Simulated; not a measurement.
**Charge state 0 of Cr_Li in LiF (Fm-3m)**

How does the lattice of LiF (Fm-3m) respond to Cr_Li at charge 0, and which states lie at the filling edge? The model is a cell of 54 host atoms with 1 Li taken out and 1 Cr put in.

Main program and level: unnamed code; plane-wave PAW DFT, PBEsol; relaxation and single points of a defect supercell.

In doubt: warnings of the run leave room for a lower electronic state, so energies may not be the lowest and differences between runs may mislead.

**1. The starting structure**

The cell holds 54 atoms: 26 Li, 27 F and 1 Cr. Its edges and angles: a = 8.499 Å, b = 8.499 Å, c = 8.499 Å, α = 60.0°, β = 60.0°, γ = 60.0°. It derives from LiF (space group Fm-3m). Nearest the centre at fractional (0.667, 0.667, 0.333): Cr51 at 0.00 Å, F28 at 2.00 Å, F34 at 2.00 Å, F32 at 2.00 Å, F44 at 2.00 Å, F46 at 2.00 Å, F50 at 2.00 Å, Li13 at 2.83 Å.

Screening for the image-charge correction: ε∞ = 2.09, ε0 = 9.46, from a response run on this crystal (DFPT, PBEsol) at that run's own cell.

The cell's shortest repeat is 8.5 Å.

The total moment is held at 1 μB.

**2. Relaxing the atoms, PBEsol**

Each atom starts 0.05 Å or so off its site in a random direction: a symmetric start keeps its symmetry, and would miss off-centre moves and Jahn–Teller distortions. Forces are taken at one point at (¼, ¼, ¼). The electron count is odd, so at least one spin is unpaired; this run locks the moment at 1 μB.

Input file q0_M1.relax/input.yaml:

```yaml
crystal:
  lattice:
    - [0.0, 6.00988155, 6.00988155]
    - [6.00988155, 0.0, 6.00988155]
    - [6.00988155, 6.00988155, 0.0]
  atoms:
    - { symbol: Li, position: [0.0, 0.0, 0.0] }
    - { symbol: F, position: [0.16666667, 0.16666667, 0.16666667] }
    - { symbol: Li, position: [0.0, 0.0, 0.33333333] }
    - { symbol: F, position: [0.16666667, 0.16666667, 0.5] }
    - { symbol: Li, position: [0.0, 0.0, 0.66666667] }
    - { symbol: F, position: [0.16666667, 0.16666667, 0.83333333] }
    - { symbol: Li, position: [0.0, 0.33333333, 0.0] }
    - { symbol: F, position: [0.16666667, 0.5, 0.16666667] }
    - { symbol: Li, position: [0.0, 0.33333333, 0.33333333] }
    - { symbol: F, position: [0.16666667, 0.5, 0.5] }
    - { symbol: Li, position: [0.0, 0.33333333, 0.66666667] }
    - { symbol: F, position: [0.16666667, 0.5, 0.83333333] }
    - { symbol: Li, position: [0.0, 0.66666667, 0.0] }
    - { symbol: F, position: [0.16666667, 0.83333333, 0.16666667] }
    - { symbol: Li, position: [0.0, 0.66666667, 0.33333333] }
    - { symbol: F, position: [0.16666667, 0.83333333, 0.5] }
    - { symbol: Li, position: [0.0, 0.66666667, 0.66666667] }
    - { symbol: F, position: [0.16666667, 0.83333333, 0.83333333] }
    - { symbol: Li, position: [0.33333333, 0.0, 0.0] }
    - { symbol: F, position: [0.5, 0.16666667, 0.16666667] }
    - { symbol: Li, position: [0.33333333, 0.0, 0.33333333] }
    - { symbol: F, position: [0.5, 0.16666667, 0.5] }
    - { symbol: Li, position: [0.33333333, 0.0, 0.66666667] }
    - { symbol: F, position: [0.5, 0.16666667, 0.83333333] }
    - { symbol: Li, position: [0.33333333, 0.33333333, 0.0] }
    - { symbol: F, position: [0.5, 0.5, 0.16666667] }
    - { symbol: Li, position: [0.33333333, 0.33333333, 0.33333333] }
    - { symbol: F, position: [0.5, 0.5, 0.5] }
    - { symbol: Li, position: [0.33333333, 0.33333333, 0.66666667] }
    - { symbol: F, position: [0.5, 0.5, 0.83333333] }
    - { symbol: Li, position: [0.33333333, 0.66666667, 0.0] }
    - { symbol: F, position: [0.5, 0.83333333, 0.16666667] }
    - { symbol: Li, position: [0.33333333, 0.66666667, 0.33333333] }
    - { symbol: F, position: [0.5, 0.83333333, 0.5] }
    - { symbol: Li, position: [0.33333333, 0.66666667, 0.66666667] }
    - { symbol: F, position: [0.5, 0.83333333, 0.83333333] }
    - { symbol: Li, position: [0.66666667, 0.0, 0.0] }
    - { symbol: F, position: [0.83333333, 0.16666667, 0.16666667] }
    - { symbol: Li, position: [0.66666667, 0.0, 0.33333333] }
    - { symbol: F, position: [0.83333333, 0.16666667, 0.5] }
    - { symbol: Li, position: [0.66666667, 0.0, 0.66666667] }
    - { symbol: F, position: [0.83333333, 0.16666667, 0.83333333] }
    - { symbol: Li, position: [0.66666667, 0.33333333, 0.0] }
    - { symbol: F, position: [0.83333333, 0.5, 0.16666667] }
    - { symbol: Li, position: [0.66666667, 0.33333333, 0.33333333] }
    - { symbol: F, position: [0.83333333, 0.5, 0.5] }
    - { symbol: Li, position: [0.66666667, 0.33333333, 0.66666667] }
    - { symbol: F, position: [0.83333333, 0.5, 0.83333333] }
    - { symbol: Li, position: [0.66666667, 0.66666667, 0.0] }
    - { symbol: F, position: [0.83333333, 0.83333333, 0.16666667] }
    - { symbol: Cr, position: [0.66666667, 0.66666667, 0.33333333], spin: 1.0 }
    - { symbol: F, position: [0.83333333, 0.83333333, 0.5] }
    - { symbol: Li, position: [0.66666667, 0.66666667, 0.66666667] }
    - { symbol: F, position: [0.83333333, 0.83333333, 0.83333333] }
  host:
    repeats: [3, 3, 3]
    atoms:
      - { symbol: Li, position: [0.0, 0.0, 0.0] }
      - { symbol: F, position: [0.5, 0.5, 0.5] }
basis:
  ecutwfc: 420
  xc_grid: 2
hamiltonian:
  xc: pbesol
  pseudopotentials: { kind: paw, paw: { folder: soft_1 }, xc_functional: pbe }
kpoints:
  mp_grid: { grid: [1, 1, 1], shift: [0.25, 0.25, 0.25] }
magnetization:
  spin_polarized: true
  initial_magnetization: 1
  spin_locking: { lock_magnetization: hard }
scf:
  occupations: { method: fixed }
  max_iter: 80
output:
  forces: true
  charged_corrections:
    epsilon: 2.09
    static_epsilon: 9.46
    defect_position: [0.666667, 0.666667, 0.333333]
relax:
  f_tol: 0.02
  max_steps: 80
  random_displacement: { amplitude: 0.05, seed: 5962 }
checkpoint:
  write: "../q0_M1.relax.run"
  compress: false
  write_wavefunctions: true
  write_every: 100000
```

Command:

```sh
dft run input.yaml --threads 4 --pin off --max-ram 7536MiB --backend cpu --events-out ev --progress --plain --runs-dir out
```

Numbers of over 12 decimals in the logs are rounded to 6 here.

Log:

```text
[... repeated set-up lines and file paths are left out, and long positions are rounded to six places ...]
Engine: dft, aarch64-unknown-linux-gnu
Pseudopotentials: kind: paw
Pseudopotential: Li, paw, valence charge 3, recommended cutoff 420 eV (normal), soft_1/Li.paw
Pseudopotential: F, paw, valence charge 7, recommended cutoff 420 eV (normal), soft_1/F.paw
Pseudopotential: Cr, paw, valence charge 14, recommended cutoff 420 eV (normal), soft_1/Cr.paw
Functional definition: PBEsol
  exchange = pbesol_x
  correlation = pbesol_c
Crystal: 54 atoms, lattice volume = 434.138 Å³
Basis set: ecut = 420 eV, 8441 PW (Γ), exchange–correlation on 120×120×120 points (8 copies of the dense FFT grid, shifted against one another)
Bands: 195, of which v1, the nominal top of the filled ones, is band 141 counted from 1 (140 counted from 0)
Symmetry: 1 space group operations
k-points: 1
Non-local potential: Li, projectors of the file, l = 0: 3, l = 1: 2, l = 2: 1
Non-local potential: F, projectors of the file, l = 0: 2, l = 1: 2, l = 2: 1
Non-local potential: Cr, projectors of the file, l = 0: 3, l = 1: 2, l = 2: 3, l = 3: 1
PAW form: soft (Blöchl's): semilocal exchange-correlation on the pseudo side does not see the compensation charge
PAW frozen core: F, regenerated for the run's functional, and the local potential with it (the file was generated under x = pbe(κ = 0.804, μ = 0.219515), c = pbe(β = 0.066725))
PAW frozen core: Cr, regenerated for the run's functional, and the local potential with it (the file was generated under x = pbe(κ = 0.804, μ = 0.219515), c = pbe(β = 0.066725))
PAW one-centre angular grid: Li, 110 points (default); XC on 64 Gauss nodes
PAW one-centre angular grid: F, 110 points (default); XC on 64 Gauss nodes
PAW one-centre angular grid: Cr, 590 points (default); XC on 64 Gauss nodes
Initial density: superposition of atomic densities (chi_scale 0.1, normalization cell, long waves kept (reshape's long-wave potential 0.60 eV rms))
Starting moments: Σ|m| = 1 μB on 1 of 54 sites
Initial wavefunctions: pseudopotential atomic-orbital guess
Functional: x = pbesol(κ = 0.804, μ = 0.123457), c = pbesol(β = 0.046)
SCF iter   1: F=—  HF=-30347.171142 eV  |F-HF|=—  |Δ(HF+E_count)|=         —  Δρ=1.54e-1 (↑1.22e-1 ↓1.54e-1)  dr2=4.87e2  dr2_m=1.25e0  M=1.000 μB ∫|m|=1.073 μB  β_m=0.30  ethr=3.10e-3  ⟨swp⟩=4.0  Hψ=1166  notcnv=0  defer=104
preconditioner: auto → Resta (q_TF=auto, 2.537 Å⁻¹)  ε∞=3.0  [insulator: Δε(μ)=0.053 eV  Ē_g=18.773 eV  n_scr=112 (ndim 8)  ℏωp=26.5 eV  f_vac=0.000  ε∞_Penn≈3.0]
spin=Collinear: Resta preconditioning applied to the charge; magnetization (m = ρ↑ − ρ↓) channel mixes plain (no charge-response kernel on spin).
SCF iter   2: F=—  HF=-30338.571998 eV  |F-HF|=—  |Δ(HF+E_count)|=    8.60e0  Δρ=1.00e-1 (↑1.00e-1 ↓7.89e-2)  dr2=2.12e2  dr2_m=5.74e-1  M=1.000 μB ∫|m|=1.013 μB  β_m=0.24  ethr=3.10e-3  ⟨swp⟩=3.5  Hψ=945  notcnv=0  defer=101
SCF iter   3: F=—  HF=-30313.848194 eV  |F-HF|=—  |Δ(HF+E_count)|=    2.47e1  Δρ=2.91e-2 (↑2.76e-2 ↓2.91e-2)  dr2=6.79e0  dr2_m=2.75e-1  M=1.000 μB ∫|m|=1.075 μB  β_m=0.35  ethr=3.10e-3  ⟨swp⟩=4.0  Hψ=711  notcnv=0  defer=103
SCF iter   4: F=—  HF=-30313.754298 eV  |F-HF|=—  |Δ(HF+E_count)|=   9.39e-2  Δρ=1.91e-2 (↑1.83e-2 ↓1.91e-2)  dr2=2.94e0  dr2_m=1.45e-1  M=1.000 μB ∫|m|=1.080 μB  β_m=0.68  ethr=2.42e-3  ⟨swp⟩=2.0  Hψ=525  notcnv=0  defer=102
SCF iter   5: F=—  HF=-30314.295382 eV  |F-HF|=—  |Δ(HF+E_count)|=   5.41e-1  Δρ=5.96e-3 (↑4.88e-3 ↓5.96e-3)  dr2=2.82e-1  dr2_m=1.09e-2  M=1.000 μB ∫|m|=1.089 μB  β_m=0.63  ethr=1.05e-3  ⟨swp⟩=3.0  Hψ=698  notcnv=0  defer=103
SCF iter   6: F=—  HF=-30314.264625 eV  |F-HF|=—  |Δ(HF+E_count)|=   3.08e-2  Δρ=2.27e-3 (↑1.62e-3 ↓2.27e-3)  dr2=2.96e-2  dr2_m=2.72e-3  M=1.000 μB ∫|m|=1.097 μB  β_m=0.75  ethr=1.00e-4  ⟨swp⟩=2.5  Hψ=637  notcnv=0  defer=105
SCF iter   7: F=—  HF=-30314.272385 eV  |F-HF|=—  |Δ(HF+E_count)|=   7.76e-3  Δρ=2.42e-3 (↑8.59e-4 ↓2.42e-3)  dr2=1.32e-2  dr2_m=5.64e-3  M=1.000 μB ∫|m|=1.106 μB  β_m=0.87  ethr=1.05e-5  ⟨swp⟩=3.0  Hψ=578  notcnv=0  defer=105
SCF iter   8: F=—  HF=-30314.280086 eV  |F-HF|=—  |Δ(HF+E_count)|=   7.70e-3  Δρ=1.59e-3 (↑8.19e-4 ↓1.59e-3)  dr2=8.33e-3  dr2_m=1.68e-3  M=1.000 μB ∫|m|=1.114 μB  β_m=0.88  ethr=4.70e-6  ⟨swp⟩=3.0  Hψ=582  notcnv=0  defer=105
SCF iter   9: F=—  HF=-30314.284398 eV  |F-HF|=—  |Δ(HF+E_count)|=   4.31e-3  Δρ=1.60e-3 (↑7.04e-4 ↓1.60e-3)  dr2=6.29e-3  dr2_m=2.76e-3  M=1.000 μB ∫|m|=1.127 μB  β_m=0.55  ethr=2.97e-6  ⟨swp⟩=3.0  Hψ=677  notcnv=0  defer=105
SCF iter  10: F=—  HF=-30314.287094 eV  |F-HF|=—  |Δ(HF+E_count)|=   2.70e-3  Δρ=7.13e-4 (↑3.29e-4 ↓7.13e-4)  dr2=1.15e-3  dr2_m=6.05e-4  M=1.000 μB ∫|m|=1.140 μB  β_m=0.97  ethr=2.24e-6  ⟨swp⟩=3.0  Hψ=583  notcnv=0  defer=105
SCF iter  11: F=—  HF=-30314.287339 eV  |F-HF|=—  |Δ(HF+E_count)|=   2.45e-4  Δρ=9.02e-4 (↑2.30e-4 ↓9.02e-4)  dr2=1.69e-3  dr2_m=7.50e-4  M=1.000 μB ∫|m|=1.132 μB  β_m=0.90  ethr=4.10e-7  ⟨swp⟩=3.0  Hψ=581  notcnv=0  defer=105
SCF iter  12: F=—  HF=-30314.288192 eV  |F-HF|=—  |Δ(HF+E_count)|=   8.54e-4  Δρ=4.11e-4 (↑1.29e-4 ↓4.11e-4)  dr2=3.17e-4  dr2_m=1.71e-4  M=1.000 μB ∫|m|=1.135 μB  β_m=0.95  ethr=4.10e-7  ⟨swp⟩=3.0  Hψ=581  notcnv=0  defer=105
SCF iter  13: F=—  HF=-30314.288593 eV  |F-HF|=—  |Δ(HF+E_count)|=   4.01e-4  Δρ=4.27e-4 (↑1.11e-4 ↓4.27e-4)  dr2=3.20e-4  dr2_m=1.85e-4  M=1.000 μB ∫|m|=1.136 μB  β_m=0.97  ethr=1.13e-7  ⟨swp⟩=2.5  Hψ=630  notcnv=0  defer=105
SCF iter  14: F=—  HF=-30314.289219 eV  |F-HF|=—  |Δ(HF+E_count)|=   6.26e-4  Δρ=4.87e-4 (↑9.30e-5 ↓4.87e-4)  dr2=4.00e-4  dr2_m=2.39e-4  M=1.000 μB ∫|m|=1.132 μB  β_m=0.46  ethr=1.13e-7  ⟨swp⟩=3.0  Hψ=628  notcnv=0  defer=105
SCF iter  15: F=-30314.290385 eV  HF=-30314.290260 eV  |F-HF|=1.24e-4  |Δ(HF+E_count)|=   1.04e-3  Δρ=4.77e-4 (↑9.06e-5 ↓4.77e-4)  dr2=3.38e-4  dr2_m=2.38e-4  M=1.000 μB ∫|m|=1.128 μB  β_m=0.42  ethr=1.13e-7  ⟨swp⟩=3.0  Hψ=579  notcnv=0  defer=105
SCF iter  16: F=-30314.291824 eV  HF=-30314.291699 eV  |F-HF|=1.25e-4  |Δ(HF+E_count)|=   1.44e-3  Δρ=4.75e-4 (↑8.61e-5 ↓4.75e-4)  dr2=3.18e-4  dr2_m=2.52e-4  M=1.000 μB ∫|m|=1.124 μB  β_m=1.00  ethr=1.13e-7  ⟨swp⟩=3.5  Hψ=695  notcnv=0  defer=105
SCF iter  17: F=-30314.292349 eV  HF=-30314.292226 eV  |F-HF|=1.23e-4  |Δ(HF+E_count)|=   5.27e-4  Δρ=3.56e-4 (↑9.46e-5 ↓3.56e-4)  dr2=1.77e-4  dr2_m=1.58e-4  M=1.000 μB ∫|m|=1.122 μB  β_m=1.00  ethr=1.13e-7  ⟨swp⟩=2.5  Hψ=630  notcnv=0  defer=105
[...]
iter 15 did not close the SCF: its close was put off for a magnetic moment that had not settled (scf_convergence_deferred on its scf_iter line)
SCF iter  15: F=-30315.140158 eV  HF=-30315.140158 eV  |F-HF|=4.82e-9  |Δ(HF+E_count)|=   1.16e-8  Δρ=9.38e-7 (↑9.38e-7 ↓9.30e-7)  dr2=2.78e-10  dr2_m=3.34e-9  M=1.000 μB ∫|m|=1.293 μB  β_m=1.00  ethr=1.00e-12  ⟨swp⟩=1.0  Hψ=968  notcnv=0
iter 16 did not close the SCF: its close was put off for a magnetic moment that had not settled (scf_convergence_deferred on its scf_iter line)
SCF iter  16: F=-30315.140158 eV  HF=-30315.140158 eV  |F-HF|=5.14e-9  |Δ(HF+E_count)|=   1.25e-8  Δρ=9.50e-7 (↑9.50e-7 ↓9.27e-7)  dr2=1.04e-10  dr2_m=3.46e-9  M=1.000 μB ∫|m|=1.293 μB  β_m=1.00  ethr=1.00e-12  ⟨swp⟩=1.0  Hψ=968  notcnv=0
iter 17 did not close the SCF: its close was put off for a magnetic moment that had not settled (scf_convergence_deferred on its scf_iter line)
SCF iter  17: F=-30315.140158 eV  HF=-30315.140158 eV  |F-HF|=5.35e-9  |Δ(HF+E_count)|=   8.41e-9  Δρ=9.59e-7 (↑9.59e-7 ↓9.35e-7)  dr2=2.97e-11  dr2_m=3.55e-9  M=1.000 μB ∫|m|=1.293 μB  β_m=1.00  ethr=1.00e-12  ⟨swp⟩=1.0  Hψ=968  notcnv=0
iter 18 did not close the SCF: its close was put off for a magnetic moment that had not settled (scf_convergence_deferred on its scf_iter line)
SCF iter  18: F=-30315.140158 eV  HF=-30315.140158 eV  |F-HF|=5.45e-9  |Δ(HF+E_count)|=   4.58e-9  Δρ=9.64e-7 (↑9.64e-7 ↓9.40e-7)  dr2=7.21e-12  dr2_m=3.60e-9  M=1.000 μB ∫|m|=1.293 μB  β_m=1.00  ethr=1.00e-12  ⟨swp⟩=1.0  Hψ=968  notcnv=0
iter 19 did not close the SCF: its close was put off for a magnetic moment that had not settled (scf_convergence_deferred on its scf_iter line)
SCF iter  19: F=-30315.140158 eV  HF=-30315.140158 eV  |F-HF|=5.46e-9  |Δ(HF+E_count)|=  1.46e-11  Δρ=9.65e-7 (↑9.65e-7 ↓9.40e-7)  dr2=9.77e-12  dr2_m=3.60e-9  M=1.000 μB ∫|m|=1.293 μB  β_m=1.00  ethr=1.00e-12  ⟨swp⟩=1.0  Hψ=687  notcnv=0
iter 20 did not close the SCF: its close was put off for a magnetic moment that had not settled (scf_convergence_deferred on its scf_iter line)
SCF iter  20: F=-30315.140158 eV  HF=-30315.140158 eV  |F-HF|=5.52e-9  |Δ(HF+E_count)|=   5.04e-9  Δρ=9.72e-7 (↑9.72e-7 ↓9.48e-7)  dr2=7.68e-12  dr2_m=3.66e-9  M=1.000 μB ∫|m|=1.293 μB  β_m=1.00  ethr=1.00e-12  ⟨swp⟩=1.0  Hψ=968  notcnv=0
iter 21 did not close the SCF: its close was put off for a magnetic moment that had not settled (scf_convergence_deferred on its scf_iter line)
SCF iter  21: F=-30315.140158 eV  HF=-30315.140158 eV  |F-HF|=5.09e-9  |Δ(HF+E_count)|=   2.49e-8  Δρ=9.35e-7 (↑9.35e-7 ↓9.12e-7)  dr2=1.79e-11  dr2_m=3.38e-9  M=1.000 μB ∫|m|=1.293 μB  β_m=1.00  ethr=1.00e-12  ⟨swp⟩=1.0  Hψ=969  notcnv=0
iter 22 did not close the SCF: its close was put off for a magnetic moment that had not settled (scf_convergence_deferred on its scf_iter line)
SCF iter  22: F=-30315.140158 eV  HF=-30315.140158 eV  |F-HF|=4.29e-9  |Δ(HF+E_count)|=   4.67e-8  Δρ=8.60e-7 (↑8.60e-7 ↓8.37e-7)  dr2=2.46e-11  dr2_m=2.85e-9  M=1.000 μB ∫|m|=1.293 μB  β_m=1.00  ethr=1.00e-12  ⟨swp⟩=1.0  Hψ=1193  notcnv=0
SCF iter  23: F=-30315.140157 eV  HF=-30315.140157 eV  |F-HF|=2.24e-9  |Δ(HF+E_count)|=   1.20e-7  Δρ=6.21e-7 (↑6.21e-7 ↓6.17e-7)  dr2=4.71e-11  dr2_m=1.50e-9  M=1.000 μB ∫|m|=1.293 μB  ethr=1.00e-12  ⟨swp⟩=1.0  Hψ=1195  notcnv=0
The SCF converged. Along the directions that its mixing steps explored, a Ritz value of the dielectric operator 1 − χ₀K read negative at each of the last 4 readings (its real part and the size of its imaginary part sum to between -0.017 and -0.0085).
SCF 9 converged in 23 iterations: F = -30315.140157 eV  dr2 = 4.71e-11
relax step   9: F+E_penalty+E_count = -30315.14015744 eV  Δ(F+E_penalty+E_count) = -5.325e-4 eV  max|allowed force component| = 7.194e-3 eV/Å  Δτ_max = 0.0040 Å  (23 SCF iters, accepted)
NSCF: frozen V_eff on 1 k-points
the band table was solved once a step of the walk had ended and its energy, with any forces and stress, was formed, with the checks that follow a solve (1872 applications of the Hamiltonian). They found nothing against the state; [...]
SCF converged after 23 iterations
Magnetization: 1.0000 μB (141.0000 up, 140.0000 down)
Absolute magnetization: 1.4376 μB (∫|ρ↑−ρ↓|, with the PAW one-centre terms)
Spin contamination: 0.3040 ħ² per cell (⟨S²⟩ above its minimum at these occupations)
Per-site moments (μB) at R_I (Å): [(-0.000135691, 0.788178), (-7.305715508825302e-5, 0.820726), (-1.0371426401825223e-6, 0.824344), [... 51 left out ...]
Free energy (F): -30315.140157 eV
Harris-Foulkes:  -30315.140157 eV  (|F-HF|=2.24e-9)
Internal energy: -30315.140157 eV  (E = F + TS)
E sigma→0 (E₀):  -30315.140157 eV
Fermi energy:    9.177719 (↑ 8.767496, ↓ 9.177719) eV
--- Per-component energies (eV) ---
  E_band       = -3242.674376
  E_kinetic    = 6118.778093
  E_local      = -19191.524904  (includes V_loc(G=0)·N_el)
  E_nonlocal   = 1914.407298
  E_hartree    = 6860.752503
  E_xc         = -2421.778468
  E_vxc        = -3126.996595  (∫ρ·V_xc dr)
  E_paw        = -7141.113806  (= ΣΔE_a)
  E_vpaw       = -2678.869323  (= ΣTr[D̂ρ^β])
  E_aug_tail   = 0.026439  (compensation charges beyond the density's cutoff)
  E_ewald      = -16455.993264
  E_core_change = 1.305952  (= ΣΔE_core)
  E_smearing   = -0.000000  (= −TS)
  E_closure    = -0.000000  (closes the sum)
  Σ components = -30315.140157   (vs F -30315.140157, Δ=0.00e0)
--- Forces (eV/Å), atoms counted from 1 ---
  atom   1  Li     0.00177175    -0.00065169     0.00138884
  atom   2  F     -0.00047997    -0.00034908     0.00065415
  [... 25 atoms left out ...]
  atom  28  F     -0.00469750    -0.00303470     0.00230619
  [... 3 atoms left out ...]
  atom  32  F     -0.00413659     0.00321335    -0.00327303
  [... 1 atom left out ...]
  atom  34  F      0.00719371     0.00328949     0.00359765
  atom  35  Li    -0.00069474     0.00278750     0.00006014
  [... 8 atoms left out ...]
  atom  44  F     -0.00636066    -0.00357247    -0.00381675
  [... 1 atom left out ...]
  atom  46  F      0.00436113    -0.00283809     0.00311418
  atom  47  Li     0.00056149     0.00179768    -0.00161575
  [... 2 atoms left out ...]
  atom  50  F      0.00429342     0.00308639    -0.00132192
  atom  51  Cr    -0.00124416    -0.00077732    -0.00135331
  [... 1 atom left out ...]
  atom  53  Li    -0.00154682    -0.00047283     0.00015898
  [... 1 atom left out ...]
  max |Σ_I F_I| component: 2.70e-7 eV/Å
--- Band table (eV) ---
  k-point 0 ↑: bands = ["-62.1323", "-38.7531", "-38.7320", "-38.7236", [... 187 left out ...] "18.6553", "18.9473", "18.9949", "19.0010"]
  k-point 0 ↓: bands = ["-61.2788", "-38.7533", "-38.7322", "-38.7237", [... 187 left out ...] "18.6726", "19.0239", "19.0273", "19.0591"]
--- Relaxed structure (9 steps of the walk, 8 accepted, 0 SCFs on fresh bases) ---
  F+E_penalty+E_count = -30315.14015744 eV   max|allowed force component| = 7.194e-3 eV/Å
  atoms:
    - { symbol: Li, position: [0.000771, 0.002879, -0.002054] }
    - { symbol: F, position: [0.165642, 0.167593, 0.166533] }
    [... 25 atoms left out ...]
    - { symbol: F, position: [0.490801, 0.489966, 0.511003] }
    [... 3 atoms left out ...]
    - { symbol: F, position: [0.490818, 0.845166, 0.155718] }
    [... 1 atom left out ...]
    - { symbol: F, position: [0.489930, 0.843215, 0.509140] }
    - { symbol: Li, position: [0.331321, 0.666188, 0.670099] }
    [... 8 atoms left out ...]
    - { symbol: F, position: [0.841679, 0.491684, 0.157443] }
    [... 1 atom left out ...]
    - { symbol: F, position: [0.840799, 0.489726, 0.510848] }
    - { symbol: Li, position: [0.665815, 0.332165, 0.668536] }
    [... 2 atoms left out ...]
    - { symbol: F, position: [0.840794, 0.844932, 0.155567] }
    - { symbol: Cr, position: [0.665805, 0.667458, 0.333293] }
    [... 1 atom left out ...]
    - { symbol: Li, position: [0.665764, 0.667238, 0.668194] }
    [... 1 atom left out ...]
```

Elapsed: 4.5 min, on 4 threads of Arm Neoverse V1, shared host; peak memory 1.3 GiB; 17 min of CPU time.

[end of part 1 of 2]

[Logs are printed without paths, hosts, clocks, repeated set-up lines and the standing remarks that a program may print on its own settings, such as how far it seeks lower states.]

[Hosts, paths, dates, database ids (printed as entryN), source tags and the programs' standing remarks are cut or masked in the printed files.]

[A defect's name tells the site on which it was built; relaxed atoms can leave that site.]

[For some hosts the program warned that the k-mesh of the response run may be too coarse for force constants and the static dielectric constant; such warnings are not shown here.]
